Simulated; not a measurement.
## Mo_Si in Si3N4 (P6_3/m), charge 0

Aim: the structure, spin and electronic states of Mo_Si in Si3N4 (P6_3/m) with charge 0. The model is a cell of 126 host atoms with 1 Si taken out and 1 Mo put in.

Program: an electronic-structure code. Level of theory: plane-wave PAW DFT, PBEsol; relaxation and single points of a defect supercell. Results are calculated unless marked as measured.

**1. The structure**

The cell holds 126 atoms: 53 Si, 72 N and 1 Mo. Cell: a = 13.206 Å, b = 13.206 Å, c = 8.731 Å, α = 90.0°, β = 90.0°, γ = 120.0°. It derives from Si3N4 (space group P6_3/m). Nearest the centre at fractional (0.353, 0.473, 0.583): Mo44 at 0.00 Å, N62 at 1.73 Å, N113 at 1.74 Å, N71 at 1.74 Å, N67 at 1.74 Å, Si86 at 2.91 Å, Si2 at 2.91 Å, Si56 at 3.00 Å.

Known beforehand: the electronic dielectric constant, (4.29, 4.29, 4.37), and the static one, (8.29, 8.29, 8.25), from a response run on this crystal (DFPT, PBEsol) at that run's own cell.

The cell's shortest repeat is 8.7 Å.

**2. Relaxation, PBEsol**

Each atom starts 0.05 Å or so off its site in a random direction: a symmetric start keeps its symmetry, and would miss off-centre moves and Jahn–Teller distortions. Forces are taken at one point at (¼, ¼, ¼).

q0.relax/input.yaml reads:

```yaml
crystal:
  lattice:
    - [11.43668588, 6.60297367, 0.0]
    - [-11.43668588, 6.60297367, 0.0]
    - [0.0, 0.0, 8.73076733]
  atoms:
    - { symbol: Si, position: [0.01950046, 0.80655545, 0.25] }
    - { symbol: Si, position: [0.3528338, 0.47322211, 0.25] }
    - { symbol: Si, position: [0.68616713, 0.13988878, 0.25] }
    - { symbol: Si, position: [0.21294502, 0.01950046, 0.08333333] }
    - { symbol: Si, position: [0.54627835, 0.68616713, 0.08333333] }
    - { symbol: Si, position: [0.87961168, 0.3528338, 0.08333333] }
    - { symbol: Si, position: [0.13988878, 0.45372165, 0.08333333] }
    - { symbol: Si, position: [0.47322211, 0.12038832, 0.08333333] }
    - { symbol: Si, position: [0.80655545, 0.78705498, 0.08333333] }
    - { symbol: Si, position: [0.19344455, 0.21294502, 0.25] }
    - { symbol: Si, position: [0.52677789, 0.87961168, 0.25] }
    - { symbol: Si, position: [0.86011122, 0.54627835, 0.25] }
    - { symbol: Si, position: [0.12038832, 0.6471662, 0.25] }
    - { symbol: Si, position: [0.45372165, 0.31383287, 0.25] }
    - { symbol: Si, position: [0.78705498, 0.98049954, 0.25] }
    - { symbol: Si, position: [0.31383287, 0.86011122, 0.08333333] }
    - { symbol: Si, position: [0.6471662, 0.52677789, 0.08333333] }
    - { symbol: Si, position: [0.98049954, 0.19344455, 0.08333333] }
    - { symbol: "N", position: [0.0, 0.66666667, 0.25] }
    - { symbol: "N", position: [0.33333333, 0.33333333, 0.25] }
    - { symbol: "N", position: [0.66666667, 0.0, 0.25] }
    - { symbol: "N", position: [0.0, 0.33333333, 0.08333333] }
    - { symbol: "N", position: [0.33333333, 0.0, 0.08333333] }
    - { symbol: "N", position: [0.66666667, 0.66666667, 0.08333333] }
    - { symbol: "N", position: [0.21345843, 0.45653274, 0.25] }
    - { symbol: "N", position: [0.54679176, 0.12319941, 0.25] }
    - { symbol: "N", position: [0.8801251, 0.78986608, 0.25] }
    - { symbol: "N", position: [0.09025902, 0.8801251, 0.08333333] }
    - { symbol: "N", position: [0.42359235, 0.54679176, 0.08333333] }
    - { symbol: "N", position: [0.75692569, 0.21345843, 0.08333333] }
    - { symbol: "N", position: [0.12319941, 0.57640765, 0.08333333] }
    - { symbol: "N", position: [0.45653274, 0.24307431, 0.08333333] }
    - { symbol: "N", position: [0.78986608, 0.90974098, 0.08333333] }
    - { symbol: "N", position: [0.21013392, 0.09025902, 0.25] }
    - { symbol: "N", position: [0.54346726, 0.75692569, 0.25] }
    - { symbol: "N", position: [0.87680059, 0.42359235, 0.25] }
    - { symbol: "N", position: [0.1198749, 0.21013392, 0.08333333] }
    - { symbol: "N", position: [0.45320824, 0.87680059, 0.08333333] }
    - { symbol: "N", position: [0.78654157, 0.54346726, 0.08333333] }
    - { symbol: "N", position: [0.24307431, 0.78654157, 0.25] }
    - { symbol: "N", position: [0.57640765, 0.45320824, 0.25] }
    - { symbol: "N", position: [0.90974098, 0.1198749, 0.25] }
    - { symbol: Si, position: [0.01950046, 0.80655545, 0.58333333] }
    - { symbol: Mo, position: [0.3528338, 0.47322211, 0.58333333] }
    - { symbol: Si, position: [0.68616713, 0.13988878, 0.58333333] }
    - { symbol: Si, position: [0.21294502, 0.01950046, 0.41666667] }
    - { symbol: Si, position: [0.54627835, 0.68616713, 0.41666667] }
    - { symbol: Si, position: [0.87961168, 0.3528338, 0.41666667] }
    - { symbol: Si, position: [0.13988878, 0.45372165, 0.41666667] }
    - { symbol: Si, position: [0.47322211, 0.12038832, 0.41666667] }
    - { symbol: Si, position: [0.80655545, 0.78705498, 0.41666667] }
    - { symbol: Si, position: [0.19344455, 0.21294502, 0.58333333] }
    - { symbol: Si, position: [0.52677789, 0.87961168, 0.58333333] }
    - { symbol: Si, position: [0.86011122, 0.54627835, 0.58333333] }
    - { symbol: Si, position: [0.12038832, 0.6471662, 0.58333333] }
    - { symbol: Si, position: [0.45372165, 0.31383287, 0.58333333] }
    - { symbol: Si, position: [0.78705498, 0.98049954, 0.58333333] }
    - { symbol: Si, position: [0.31383287, 0.86011122, 0.41666667] }
    - { symbol: Si, position: [0.6471662, 0.52677789, 0.41666667] }
    - { symbol: Si, position: [0.98049954, 0.19344455, 0.41666667] }
    - { symbol: "N", position: [0.0, 0.66666667, 0.58333333] }
    - { symbol: "N", position: [0.33333333, 0.33333333, 0.58333333] }
    - { symbol: "N", position: [0.66666667, 0.0, 0.58333333] }
    - { symbol: "N", position: [0.0, 0.33333333, 0.41666667] }
    - { symbol: "N", position: [0.33333333, 0.0, 0.41666667] }
    - { symbol: "N", position: [0.66666667, 0.66666667, 0.41666667] }
    - { symbol: "N", position: [0.21345843, 0.45653274, 0.58333333] }
    - { symbol: "N", position: [0.54679176, 0.12319941, 0.58333333] }
    - { symbol: "N", position: [0.8801251, 0.78986608, 0.58333333] }
    - { symbol: "N", position: [0.09025902, 0.8801251, 0.41666667] }
    - { symbol: "N", position: [0.42359235, 0.54679176, 0.41666667] }
    - { symbol: "N", position: [0.75692569, 0.21345843, 0.41666667] }
    - { symbol: "N", position: [0.12319941, 0.57640765, 0.41666667] }
    - { symbol: "N", position: [0.45653274, 0.24307431, 0.41666667] }
    - { symbol: "N", position: [0.78986608, 0.90974098, 0.41666667] }
    - { symbol: "N", position: [0.21013392, 0.09025902, 0.58333333] }
    - { symbol: "N", position: [0.54346726, 0.75692569, 0.58333333] }
    - { symbol: "N", position: [0.87680059, 0.42359235, 0.58333333] }
    - { symbol: "N", position: [0.1198749, 0.21013392, 0.41666667] }
    - { symbol: "N", position: [0.45320824, 0.87680059, 0.41666667] }
    - { symbol: "N", position: [0.78654157, 0.54346726, 0.41666667] }
    - { symbol: "N", position: [0.24307431, 0.78654157, 0.58333333] }
    - { symbol: "N", position: [0.57640765, 0.45320824, 0.58333333] }
    - { symbol: "N", position: [0.90974098, 0.1198749, 0.58333333] }
    - { symbol: Si, position: [0.01950046, 0.80655545, 0.91666667] }
    - { symbol: Si, position: [0.3528338, 0.47322211, 0.91666667] }
    - { symbol: Si, position: [0.68616713, 0.13988878, 0.91666667] }
    - { symbol: Si, position: [0.21294502, 0.01950046, 0.75] }
    - { symbol: Si, position: [0.54627835, 0.68616713, 0.75] }
    - { symbol: Si, position: [0.87961168, 0.3528338, 0.75] }
    - { symbol: Si, position: [0.13988878, 0.45372165, 0.75] }
    - { symbol: Si, position: [0.47322211, 0.12038832, 0.75] }
    - { symbol: Si, position: [0.80655545, 0.78705498, 0.75] }
    - { symbol: Si, position: [0.19344455, 0.21294502, 0.91666667] }
    - { symbol: Si, position: [0.52677789, 0.87961168, 0.91666667] }
    - { symbol: Si, position: [0.86011122, 0.54627835, 0.91666667] }
    - { symbol: Si, position: [0.12038832, 0.6471662, 0.91666667] }
    - { symbol: Si, position: [0.45372165, 0.31383287, 0.91666667] }
    - { symbol: Si, position: [0.78705498, 0.98049954, 0.91666667] }
    - { symbol: Si, position: [0.31383287, 0.86011122, 0.75] }
    - { symbol: Si, position: [0.6471662, 0.52677789, 0.75] }
    - { symbol: Si, position: [0.98049954, 0.19344455, 0.75] }
    - { symbol: "N", position: [0.0, 0.66666667, 0.91666667] }
    - { symbol: "N", position: [0.33333333, 0.33333333, 0.91666667] }
    - { symbol: "N", position: [0.66666667, 0.0, 0.91666667] }
    - { symbol: "N", position: [0.0, 0.33333333, 0.75] }
    - { symbol: "N", position: [0.33333333, 0.0, 0.75] }
    - { symbol: "N", position: [0.66666667, 0.66666667, 0.75] }
    - { symbol: "N", position: [0.21345843, 0.45653274, 0.91666667] }
    - { symbol: "N", position: [0.54679176, 0.12319941, 0.91666667] }
    - { symbol: "N", position: [0.8801251, 0.78986608, 0.91666667] }
    - { symbol: "N", position: [0.09025902, 0.8801251, 0.75] }
    - { symbol: "N", position: [0.42359235, 0.54679176, 0.75] }
    - { symbol: "N", position: [0.75692569, 0.21345843, 0.75] }
    - { symbol: "N", position: [0.12319941, 0.57640765, 0.75] }
    - { symbol: "N", position: [0.45653274, 0.24307431, 0.75] }
    - { symbol: "N", position: [0.78986608, 0.90974098, 0.75] }
    - { symbol: "N", position: [0.21013392, 0.09025902, 0.91666667] }
    - { symbol: "N", position: [0.54346726, 0.75692569, 0.91666667] }
    - { symbol: "N", position: [0.87680059, 0.42359235, 0.91666667] }
    - { symbol: "N", position: [0.1198749, 0.21013392, 0.75] }
    - { symbol: "N", position: [0.45320824, 0.87680059, 0.75] }
    - { symbol: "N", position: [0.78654157, 0.54346726, 0.75] }
    - { symbol: "N", position: [0.24307431, 0.78654157, 0.91666667] }
    - { symbol: "N", position: [0.57640765, 0.45320824, 0.91666667] }
    - { symbol: "N", position: [0.90974098, 0.1198749, 0.91666667] }
  host:
    repeats: [1, 1, 3]
    atoms:
      - { symbol: Si, position: [0.01950046, 0.80655545, 0.75] }
      - { symbol: Si, position: [0.3528338, 0.47322211, 0.75] }
      # ... 40 more atoms of the perfect host
basis:
  ecutwfc: 420
  xc_grid: 2
hamiltonian:
  xc: pbesol
  pseudopotentials: { kind: paw, paw: { folder: soft_1 }, xc_functional: pbe }
kpoints:
  mp_grid: { grid: [1, 1, 1], shift: [0.25, 0.25, 0.25] }
scf:
  occupations: { method: fixed }
  max_iter: 80
output:
  forces: true
  charged_corrections:
    epsilon: [4.29, 4.29, 4.37]
    static_epsilon: [8.29, 8.29, 8.25]
    defect_position: [0.352834, 0.473222, 0.583333]
relax:
  f_tol: 0.02
  max_steps: 80
  random_displacement: { amplitude: 0.05, seed: 1933 }
checkpoint:
  write: "../q0.relax.run"
  compress: false
  write_wavefunctions: true
  write_every: 100000
```

The run is started by

```
$ dft run input.yaml --threads 4 --pin off --max-ram 15073MiB --backend cpu --events-out ev --progress --plain --runs-dir out
```

Numbers of over 12 decimals in the logs are rounded to 6 here.

Log:

```text
[... repeated set-up lines and file paths are left out, and long positions are rounded to six places ...]
Engine: dft, x86_64-unknown-linux-gnu
Pseudopotentials: kind: paw
Pseudopotential: Si, paw, valence charge 4, recommended cutoff 420 eV (normal), soft_1/Si.paw
Pseudopotential: N, paw, valence charge 5, recommended cutoff 420 eV (normal), soft_1/N.paw
Pseudopotential: Mo, paw, valence charge 14, recommended cutoff 420 eV (normal), soft_1/Mo.paw
Functional definition: PBEsol
  exchange = pbesol_x
  correlation = pbesol_c
Crystal: 126 atoms, lattice volume = 1318.628 Å³
Basis set: ecut = 420 eV, 25805 PW (Γ), exchange–correlation on 180×180×120 points (8 copies of the dense FFT grid, shifted against one another)
Bands: 419, of which v1, the nominal top of the filled ones, is band 293 counted from 1 (292 counted from 0)
Symmetry: 1 space group operations
k-points: 1
Non-local potential: Si, projectors of the file, l = 0: 2, l = 1: 2, l = 2: 1
Non-local potential: N, projectors of the file, l = 0: 2, l = 1: 2, l = 2: 1
Non-local potential: Mo, projectors of the file, l = 0: 3, l = 1: 2, l = 2: 2, l = 3: 1
PAW form: soft (Blöchl's): semilocal exchange-correlation on the pseudo side does not see the compensation charge
PAW frozen core: Si, regenerated for the run's functional, and the local potential with it (the file was generated under x = pbe(κ = 0.804, μ = 0.219515), c = pbe(β = 0.066725))
PAW frozen core: N, regenerated for the run's functional, and the local potential with it (the file was generated under x = pbe(κ = 0.804, μ = 0.219515), c = pbe(β = 0.066725))
PAW frozen core: Mo, regenerated for the run's functional, and the local potential with it (the file was generated under x = pbe(κ = 0.804, μ = 0.219515), c = pbe(β = 0.066725))
PAW one-centre angular grid: Si, 110 points (default); XC on 64 Gauss nodes
PAW one-centre angular grid: N, 110 points (default); XC on 64 Gauss nodes
PAW one-centre angular grid: Mo, 590 points (default); XC on 64 Gauss nodes
Initial density: superposition of atomic densities (chi_scale 0.1, normalization cell, long waves kept (reshape's long-wave potential 0.07 eV rms))
Initial wavefunctions: pseudopotential atomic-orbital guess
Functional: x = pbesol(κ = 0.804, μ = 0.123457), c = pbesol(β = 0.046)
SCF iter   1: F=—  HF=-65323.665187 eV  |F-HF|=—  |Δ(HF+E_count)|=         —  Δρ=1.49e-1  dr2=3.06e2  ethr=3.10e-3  ⟨swp⟩=6.0  Hψ=1657  notcnv=0  defer=123
preconditioner: auto → Resta (q_TF=auto, 2.383 Å⁻¹)  ε∞=3.6  [insulator: Δε(μ)=0.581 eV  Ē_g=15.268 eV  n_scr=282 (ndim 8)  ℏωp=24.6 eV  f_vac=0.010  ε∞_Penn≈3.6]
SCF iter   2: F=—  HF=-65230.701013 eV  |F-HF|=—  |Δ(HF+E_count)|=    9.30e1  Δρ=4.88e-2  dr2=1.83e1  ethr=3.10e-3  ⟨swp⟩=4.0  Hψ=946  notcnv=0  defer=123
SCF iter   3: F=—  HF=-65227.274292 eV  |F-HF|=—  |Δ(HF+E_count)|=    3.43e0  Δρ=2.38e-2  dr2=4.26e0  ethr=3.10e-3  ⟨swp⟩=3.0  Hψ=436  notcnv=0  defer=121
SCF iter   4: F=—  HF=-65226.915477 eV  |F-HF|=—  |Δ(HF+E_count)|=   3.59e-1  Δρ=8.42e-3  dr2=1.63e0  ethr=7.27e-4  ⟨swp⟩=4.0  Hψ=600  notcnv=0  defer=124
SCF iter   5: F=—  HF=-65226.625509 eV  |F-HF|=—  |Δ(HF+E_count)|=   2.90e-1  Δρ=1.81e-3  dr2=4.51e-2  ethr=2.78e-4  ⟨swp⟩=4.0  Hψ=728  notcnv=0  defer=124
SCF iter   6: F=—  HF=-65226.659588 eV  |F-HF|=—  |Δ(HF+E_count)|=   3.41e-2  Δρ=9.56e-4  dr2=1.51e-2  ethr=7.70e-6  ⟨swp⟩=3.0  Hψ=546  notcnv=0  defer=124
SCF iter   7: F=—  HF=-65226.660419 eV  |F-HF|=—  |Δ(HF+E_count)|=   8.32e-4  Δρ=2.94e-4  dr2=1.43e-3  ethr=2.57e-6  ⟨swp⟩=3.0  Hψ=560  notcnv=0  defer=124
SCF iter   8: F=—  HF=-65226.661138 eV  |F-HF|=—  |Δ(HF+E_count)|=   7.19e-4  Δρ=1.10e-4  dr2=2.39e-4  ethr=2.44e-7  ⟨swp⟩=2.0  Hψ=637  notcnv=0  defer=124
SCF iter   9: F=—  HF=-65226.661536 eV  |F-HF|=—  |Δ(HF+E_count)|=   3.98e-4  Δρ=7.77e-5  dr2=8.51e-5  ethr=4.09e-8  ⟨swp⟩=3.0  Hψ=589  notcnv=0  defer=124
SCF iter  10: F=-65226.661547 eV  HF=-65226.661545 eV  |F-HF|=2.00e-6  |Δ(HF+E_count)|=   8.73e-6  Δρ=2.50e-5  dr2=7.28e-6  ethr=1.71e-9  ⟨swp⟩=4.0  Hψ=1551  notcnv=0
SCF 1 converged in 10 iterations: F = -65226.661547 eV  dr2 = 7.28e-6
  greatest PAW one-centre occupation: 0.999 electrons in one spin orbital (limit 2), on the Mo atom at site 43 (counted from 0), in its partial waves of l = 0
relax step   1: F+E_penalty+E_count = -65226.66154689 eV  Δ(F+E_penalty+E_count) = +0.000e0 eV  max|allowed force component| = 1.050e1 eV/Å  Δτ_max = 0.0000 Å  (10 SCF iters, dr2 threshold 1.00e-5 eV, accepted)
[... the SCF cycles and remarks between the steps are left out from here to the last step ...]
relax step   2: F+E_penalty+E_count = -65232.81673268 eV  Δ(F+E_penalty+E_count) = -6.155e0 eV  max|allowed force component| = 3.467e0 eV/Å  Δτ_max = 0.1515 Å  (9 SCF iters, dr2 threshold 1.00e-4 eV, accepted)
relax step   3: F+E_penalty+E_count = -65235.05848668 eV  Δ(F+E_penalty+E_count) = -2.242e0 eV  max|allowed force component| = 7.493e-1 eV/Å  Δτ_max = 0.1593 Å  (14 SCF iters, dr2 threshold 1.00e-4 eV, accepted)
relax step   4: F+E_penalty+E_count = -65235.17609397 eV  Δ(F+E_penalty+E_count) = -1.176e-1 eV  max|allowed force component| = 5.822e-1 eV/Å  Δτ_max = 0.0695 Å  (12 SCF iters, dr2 threshold 3.51e-5 eV, accepted)
relax step   5: F+E_penalty+E_count = -65235.26517408 eV  Δ(F+E_penalty+E_count) = -8.908e-2 eV  max|allowed force component| = 8.653e-1 eV/Å  Δτ_max = 0.1283 Å  (11 SCF iters, dr2 threshold 2.12e-5 eV, accepted)
relax step   6: F+E_penalty+E_count = -65235.28219219 eV  Δ(F+E_penalty+E_count) = -1.702e-2 eV  max|allowed force component| = 1.061e0 eV/Å  Δτ_max = 0.1918 Å  (6 SCF iters, dr2 threshold 1.00e-4 eV, accepted)
relax step   7: F+E_penalty+E_count = -65235.35205452 eV  Δ(F+E_penalty+E_count) = -6.986e-2 eV  max|allowed force component| = 5.608e-1 eV/Å  Δτ_max = 0.1095 Å  (7 SCF iters, dr2 threshold 1.00e-4 eV, accepted)
relax step   8: F+E_penalty+E_count = -65235.36487974 eV  Δ(F+E_penalty+E_count) = -1.283e-2 eV  max|allowed force component| = 3.617e-1 eV/Å  Δτ_max = 0.0597 Å  (5 SCF iters, dr2 threshold 8.78e-5 eV, accepted)
relax step   9: F+E_penalty+E_count = -65235.36734346 eV  Δ(F+E_penalty+E_count) = -2.464e-3 eV  max|allowed force component| = 1.355e-1 eV/Å  Δτ_max = 0.0487 Å  (5 SCF iters, dr2 threshold 3.65e-5 eV, accepted)
relax step  10: F+E_penalty+E_count = -65235.37314350 eV  Δ(F+E_penalty+E_count) = -5.800e-3 eV  max|allowed force component| = 3.181e-2 eV/Å  Δτ_max = 0.0236 Å  (6 SCF iters, dr2 threshold 2.58e-6 eV, accepted)
SCF iter   1: F=—  HF=-65235.374496 eV  |F-HF|=—  |Δ(HF+E_count)|=         —  Δρ=2.69e-4  dr2=7.46e-4  ethr=1.15e-6  ⟨swp⟩=5.0  Hψ=805  notcnv=0  defer=124
SCF iter   2: F=—  HF=-65235.374295 eV  |F-HF|=—  |Δ(HF+E_count)|=   2.02e-4  Δρ=1.42e-4  dr2=1.96e-4  ethr=1.27e-7  ⟨swp⟩=2.0  Hψ=486  notcnv=0  defer=124
SCF iter   3: F=—  HF=-65235.374260 eV  |F-HF|=—  |Δ(HF+E_count)|=   3.47e-5  Δρ=1.07e-4  dr2=8.89e-5  ethr=3.34e-8  ⟨swp⟩=2.0  Hψ=590  notcnv=0  defer=122
SCF iter   4: F=—  HF=-65235.373486 eV  |F-HF|=—  |Δ(HF+E_count)|=   7.73e-4  Δρ=2.05e-5  dr2=3.60e-6  ethr=1.52e-8  ⟨swp⟩=2.0  Hψ=590  notcnv=0  defer=122
SCF iter   5: F=—  HF=-65235.373486 eV  |F-HF|=—  |Δ(HF+E_count)|=   2.57e-7  Δρ=6.88e-6  dr2=5.75e-7  ethr=6.14e-10  ⟨swp⟩=2.0  Hψ=590  notcnv=0  defer=122
SCF iter   6: F=-65235.373486 eV  HF=-65235.373486 eV  |F-HF|=3.73e-9  |Δ(HF+E_count)|=   1.72e-8  Δρ=1.86e-6  dr2=6.17e-8  ethr=1.71e-11  ⟨swp⟩=5.0  Hψ=1255  notcnv=0
SCF 11 converged in 6 iterations: F = -65235.373486 eV  dr2 = 6.17e-8
relax step  11: F+E_penalty+E_count = -65235.37348620 eV  Δ(F+E_penalty+E_count) = -3.427e-4 eV  max|allowed force component| = 1.449e-2 eV/Å  Δτ_max = 0.0061 Å  (6 SCF iters, accepted)
NSCF: frozen V_eff on 1 k-points
the band table was solved once a step of the walk had ended and its energy, with any forces and stress, was formed, with the checks that follow a solve (2173 applications of the Hamiltonian). They found nothing against the state; [...]
SCF converged after 6 iterations
Free energy (F): -65235.373486 eV
Harris-Foulkes:  -65235.373486 eV  (|F-HF|=3.73e-9)
Internal energy: -65235.373486 eV  (E = F + TS)
E sigma→0 (E₀):  -65235.373486 eV
Fermi energy:    10.324808 eV
--- Per-component energies (eV) ---
  E_band       = 326.824698
  E_kinetic    = 12340.557460
  E_local      = -20001.652088  (includes V_loc(G=0)·N_el)
  E_nonlocal   = 3805.424557
  E_hartree    = 7123.122645
  E_xc         = -7494.910836
  E_vxc        = -8304.973375  (∫ρ·V_xc dr)
  E_paw        = -38452.933167  (= ΣΔE_a)
  E_vpaw       = -1758.843096  (= ΣTr[D̂ρ^β])
  E_aug_tail   = 0.064714  (compensation charges beyond the density's cutoff)
  E_ewald      = -22558.951904
  E_core_change = 3.905132  (= ΣΔE_core)
  E_smearing   = -0.000000  (= −TS)
  E_closure    = -0.000000  (closes the sum)
  Σ components = -65235.373486   (vs F -65235.373486, Δ=0.00e0)
--- Forces (eV/Å), atoms counted from 1 ---
  atom   1  Si    -0.00035314    -0.00134891    -0.00081150
  atom   2  Si    -0.00063263     0.00359472     0.00149650
  [... 41 atoms left out ...]
  atom  44  Mo     0.00432285    -0.00552872    -0.00217591
  [... 7 atoms left out ...]
  atom  52  Si     0.00042469    -0.00099009    -0.00037459
  [... 3 atoms left out ...]
  atom  56  Si     0.00077236    -0.00429840    -0.00112324
  [... 5 atoms left out ...]
  atom  62  N     -0.00526946    -0.00185621    -0.00062298
  [... 4 atoms left out ...]
  atom  67  N      0.00445381    -0.00269233    -0.00598189
  [... 3 atoms left out ...]
  atom  71  N      0.00261337    -0.00844978    -0.00657127
  [... 14 atoms left out ...]
  atom  86  Si    -0.00300611     0.00435086    -0.00442128
  [... 2 atoms left out ...]
  atom  89  Si    -0.01449058     0.01363413    -0.00041175
  [... 23 atoms left out ...]
  atom 113  N      0.00654175    -0.01144343     0.01412483
  [... 13 atoms left out ...]
  max |Σ_I F_I| component: 1.28e-4 eV/Å
--- Band table (eV) ---
  k-point 0: bands = ["-51.7427", "-26.6229", "-25.9809", "-25.5110", [... 411 left out ...] "17.2429", "17.2678", "17.3007", "17.3165"]
--- Relaxed structure (11 steps of the walk, 11 accepted, 0 SCFs on fresh bases) ---
  F+E_penalty+E_count = -65235.37348620 eV   max|allowed force component| = 1.449e-2 eV/Å
  atoms:
    - { symbol: Si, position: [0.019323, 0.805624, 0.248838] }
    - { symbol: Si, position: [0.348944, 0.470232, 0.241300] }
    [... 41 atoms left out ...]
    - { symbol: Mo, position: [0.380818, 0.484193, 0.582665] }
    [... 7 atoms left out ...]
    - { symbol: Si, position: [0.189397, 0.207504, 0.582754] }
    [... 3 atoms left out ...]
    - { symbol: Si, position: [0.455011, 0.309162, 0.582718] }
    [... 5 atoms left out ...]
    - { symbol: N, position: [0.331921, 0.319734, 0.582781] }
    [... 4 atoms left out ...]
    - { symbol: N, position: [0.214795, 0.459993, 0.582783] }
    [... 3 atoms left out ...]
    - { symbol: N, position: [0.432721, 0.552829, 0.389808] }
    [... 14 atoms left out ...]
    - { symbol: Si, position: [0.348919, 0.470225, 0.924131] }
    [... 2 atoms left out ...]
    - { symbol: Si, position: [0.551530, 0.690750, 0.750936] }
    [... 23 atoms left out ...]
    - { symbol: N, position: [0.432632, 0.552813, 0.775572] }
    [... 13 atoms left out ...]
```

It took 7.4 min on 4 threads of Intel Xeon Platinum 8259CL at 2.50GHz (Skylake/Cascade Lake), shared host; peak memory 3.2 GiB; 24 min of CPU time.

[end of part 1 of 2]

[Logs are printed without paths, hosts, clocks, repeated set-up lines and the standing remarks that a program may print on its own settings, such as how far it seeks lower states.]

[Hosts, paths, dates, database ids (printed as entryN), source tags and the programs' standing remarks are cut or masked in the printed files.]

[A defect's name tells the site on which it was built; relaxed atoms can leave that site.]

[For some hosts the program warned that the k-mesh of the response run may be too coarse for force constants and the static dielectric constant; such warnings are not shown here.]
